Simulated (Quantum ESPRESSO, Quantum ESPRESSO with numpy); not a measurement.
# LiBr: band edges, effective masses and transport, part 4 of 4

Wanted: the gap, valleys, effective masses and constant-relaxation-time transport of LiBr.

Quantum ESPRESSO 7.5; DFT LDA, scalar-relativistic, plane waves, PseudoDojo norm-conserving pseudopotentials.

So far, gap (eV): step 7 (curvature at the band edges) 4.64.

### 8. Boltzmann transport at constant relaxation time

Boltzmann transport with one relaxation time: doping only moves the chemical potential, and τ drops out of the Seebeck and Hall coefficients.

This step: DFT LDA, scalar-relativistic, plane waves, PseudoDojo norm-conserving pseudopotentials (Quantum ESPRESSO with numpy post-processing).

This step gave:

```
hole density-of-states mass at 300 K     : 9.09 m_e, all valleys
electron density-of-states mass at 300 K : 0.345 m_e, all valleys; rough where light
gap used                                 : 4.637 eV
```

Rigid bands, constant relaxation time; rows that the mesh does not resolve are left out; x, y and z agree. Transport, by row, the first 40 of 48 rows:

```csv
T (K),"doping (cm^-3, + holes)",mu - E_VBM (eV),S x (uV/K),sigma/tau x (1/(Ω m s)),kappa_e/tau x (W/(m K s)),S² sigma/tau x (W/(m K² s)),"R_H, B along z (cm³/C)",Lorenz number (1e-8 V²/K²),conductivity mass (m_e),minority/majority carriers,mean S with tau ~ 1/DOS (uV/K)
300,-1.00e21,5.408,-31.5,5.36e19,4.12e14,5.33e10,-0.00571,2.57,0.526,9.70e-92,20.1
300,-3.00e20,5.061,-24.8,1.94e19,1.40e14,1.20e10,-0.0205,2.41,0.436,2.20e-85,-10.1
300,-1.00e20,4.852,-48.9,7.28e18,5.10e13,1.74e10,-0.0623,2.34,0.387,2.10e-81,-26.8
300,-3.00e19,4.732,-99.1,2.34e18,1.50e13,2.30e10,-0.208,2.14,0.362,7.40e-79,-73.1
300,-1.00e19,4.672,-170.2,7.96e17,4.73e12,2.31e10,-0.625,1.98,0.354,2.20e-77,-135.8
300,-3.00e18,4.629,-263.9,2.41e17,1.37e12,1.68e10,-2.08,1.89,0.351,3.90e-76,-224
300,-1.00e18,4.597,-355.4,8.05e16,4.49e11,1.02e10,-6.25,1.86,0.35,4.10e-75,-313.6
300,-1.00e17,4.536,-552.5,8.06e15,4.46e10,2.46e9,-62.5,1.84,0.35,4.30e-73,-509.7
300,1.00e17,0.2284,938.6,2.24e15,1.09e10,1.98e9,41.6,1.62,1.26,4.40e-73,905.3
300,1.00e18,0.1689,740.2,2.24e16,1.09e11,1.23e10,4.16,1.62,1.26,4.40e-75,706.9
300,3.00e18,0.1405,645.6,6.73e16,3.27e11,2.80e10,1.39,1.62,1.26,4.80e-76,612.3
300,1.00e19,0.1092,541.9,2.24e17,1.09e12,6.58e10,0.416,1.62,1.26,4.30e-77,508.9
300,3.00e19,0.0805,447.5,6.71e17,3.27e12,1.34e11,0.138,1.63,1.26,4.70e-78,414.9
300,1.00e20,0.0482,344.7,2.22e18,1.09e13,2.64e11,0.0413,1.64,1.27,4.10e-79,313.6
300,3.00e20,0.0165,252.7,6.56e18,3.32e13,4.19e11,0.0136,1.68,1.29,4.00e-80,225.1
300,1.00e21,-0.0265,157.1,2.10e19,1.15e14,5.18e11,0.00392,1.83,1.34,2.30e-81,136.4
600,-1.00e21,5.39,-57.8,5.38e19,8.89e14,1.80e11,-0.00569,2.75,0.524,8.60e-46,26.5
600,-3.00e20,5.053,-50.4,1.92e19,2.73e14,4.86e10,-0.0205,2.37,0.441,1.90e-42,-21
600,-1.00e20,4.841,-93.5,7.14e18,9.28e13,6.25e10,-0.0623,2.16,0.395,3.50e-40,-58.2
600,-3.00e19,4.709,-168.1,2.26e18,2.68e13,6.39e10,-0.208,1.98,0.374,1.50e-38,-128.7
600,-1.00e19,4.629,-252.4,7.68e17,8.69e12,4.89e10,-0.625,1.89,0.367,2.10e-37,-210.3
600,-3.00e18,4.559,-352.3,2.32e17,2.57e12,2.88e10,-2.08,1.85,0.365,2.80e-36,-308.7
600,-1.00e18,4.5,-445.8,7.74e16,8.54e11,1.54e10,-6.25,1.84,0.364,2.60e-35,-401.7
600,-1.00e17,4.379,-643.8,7.75e15,8.52e10,3.21e9,-62.5,1.83,0.364,2.70e-33,-599.3
600,1.00e17,0.5011,1020,2.04e15,2.05e10,2.12e9,38.3,1.68,1.38,2.70e-33,989.1
600,1.00e18,0.382,821.1,2.04e16,2.05e11,1.38e10,3.83,1.68,1.38,2.70e-35,790.7
600,3.00e18,0.3252,726.5,6.12e16,6.16e11,3.23e10,1.28,1.68,1.38,3.00e-36,696
600,1.00e19,0.2629,622.8,2.04e17,2.05e12,7.91e10,0.383,1.68,1.38,2.70e-37,592.3
600,3.00e19,0.2058,528.2,6.12e17,6.16e12,1.71e11,0.128,1.68,1.38,2.90e-38,497.8
600,1.00e20,0.1426,424.8,2.04e18,2.06e13,3.67e11,0.0382,1.69,1.38,2.60e-39,394.6
600,3.00e20,0.083,331.1,6.08e18,6.22e13,6.66e11,0.0127,1.71,1.39,2.70e-40,301.3
600,1.00e21,0.0111,230.9,2.00e19,2.12e14,1.06e12,0.00373,1.77,1.41,2.00e-41,202
900,-1.00e21,5.364,-82.5,5.38e19,1.38e15,3.67e11,-0.00566,2.85,0.523,2.50e-30,20.7
900,-3.00e20,5.039,-79.9,1.88e19,4.25e14,1.20e11,-0.0204,2.5,0.448,5.50e-28,-31.5
900,-1.00e20,4.821,-132.2,6.95e18,1.33e14,1.22e11,-0.0623,2.13,0.405,2.70e-26,-86.5
900,-3.00e19,4.67,-216.8,2.18e18,3.85e13,1.03e11,-0.208,1.96,0.387,6.40e-25,-169.3
900,-1.00e19,4.567,-305.3,7.38e17,1.26e13,6.88e10,-0.625,1.9,0.382,7.20e-24,-256.8
900,-3.00e18,4.467,-406.7,2.23e17,3.76e12,3.68e10,-2.09,1.87,0.38,8.70e-23,-357.7
900,-1.00e18,4.38,-500.8,7.43e16,1.25e12,1.86e10,-6.26,1.87,0.379,8.10e-22,-451.6
900,-1.00e17,4.201,-698.9,7.44e15,1.25e11,3.63e9,-62.6,1.86,0.379,8.20e-20,-649.6
```

Mean of the diagonal. The Seebeck coefficient by p-type doping:

```csv
p-type doping (cm^-3),300 K (μV/K),600 K (μV/K),900 K (μV/K)
1.0e17,939,1020,1067
1.0e18,740,821,868
3.0e18,646,726,774
1.0e19,542,623,670
3.0e19,448,528,575
1.0e20,345,425,472
3.0e20,253,331,378
1.0e21,157,231,276
```

The density of states by energy, zero at the valence-band maximum; read off at these points:

energy (eV), density of states (states/eV/cell) and a bar:
```
   -1.500       1.47 ###############
   -1.250       1.50 ###############
   -1.000       2.89 #############################
   -0.750       2.86 #############################
   -0.500       2.88 #############################
   -0.340       2.96 ##############################
   -0.250       2.58 ##########################
    0.000       0.55 ######
    0.250       0.00 
    0.500       0.00 
    0.750       0.00 
    1.000       0.00 
    1.250       0.00 
    1.500       0.00 
    1.750       0.00 
    2.000       0.00 
    2.250       0.00 
    2.500       0.00 
    2.750       0.00 
    3.000       0.00 
    3.250       0.00 
    3.500       0.00 
    3.750       0.00 
    4.000       0.00 
    4.250       0.00 
    4.500       0.00 
    4.750       0.02 
    5.000       0.04 
    5.250       0.07 #
    5.500       0.28 ###
    5.750       0.55 ######
    6.000       0.59 ######
```

Settings: bands on 20×20×20 points, 1607 star functions (5 a point), sums on 120×120×120; no shift of the gap.

The thermal density-of-states mass of electrons, 0.34 mₑ, agrees with 0.34 mₑ from the curvature and the valley count.

### 9. Outcome

```json
{"gap": "4.637 eV, indirect", "valence-band maximum": "Γ–K at 0.22", "conduction-band minimum": "Γ", "electron masses (mₑ)": "0.337, 0.337, 0.337", "hole masses (mₑ)": "0.464, 1.69, 10.1", "hole valleys": "12", "Seebeck coefficient at 300 K, n-type 1e19 cm⁻³ (x, y, z)": "-170, -170, -170 µV/K", "Seebeck coefficient at 300 K, p-type 1e19 cm⁻³ (x, y, z)": "542, 542, 542 µV/K"}
```

**Reading.** LiBr has an indirect gap of 4.64 eV at this level, from Γ–K at 0.22 to Γ, with conductivity masses of 0.34 mₑ (from the curvature) for electrons and 1.1 mₑ for holes. The conduction valley is nearly isotropic. At 1e20 cm⁻³ and 300 K the power factor over τ is larger for holes, by a factor of 15; equal relaxation times are assumed, which favours heavy bands. Between 1e17 and 1e18 cm⁻³ the Seebeck coefficient of holes falls by 198 µV/K, the (k/e) ln 10 = 198 µV/K a decade of a non-degenerate gas. Holes in wide-gap halides tend to trap themselves and hop, and such crystals are hard to dope, so the p-type rows are formal. Semilocal functionals usually give gaps that are too small, and light masses that are too light along with them. Spin–orbit coupling is left out, which can shift and split bands of the heavier elements.

Measured cost of this study's runs, whether or not they are used above (Quantum ESPRESSO's pw.x, LDA, LiBr, 2 atoms, cutoff 74 Ry), all on 4 MPI ranks of Intel Xeon Platinum 8259CL at 2.50GHz (Skylake/Cascade Lake), shared host:

| run | k-mesh | dense mesh | runs | wall time |
| --- | --- | --- | --- | --- |
| SCF | 6×6×6 | – | 1 | 2.9 s |
| SCF | 8×8×8 | – | 1 | 5 s |
| states at fixed density | 20×20×20 | 20×20×20 | 1 | 35 s |
| bands at fixed density | – | – | 3 | 3.4 to 26 s each |

Each time is that of one step. Some steps read the files of earlier runs, which need not all be listed here.

[Launcher and loader lines and one remark on files are left out of these logs.]

[Logs are printed without paths, hosts, clocks, repeated set-up lines and the standing remarks that a program may print on its own settings, such as how far it seeks lower states.]

[Hosts, paths, dates, database ids (printed as entryN), source tags and the programs' standing remarks are cut or masked in the printed files.]
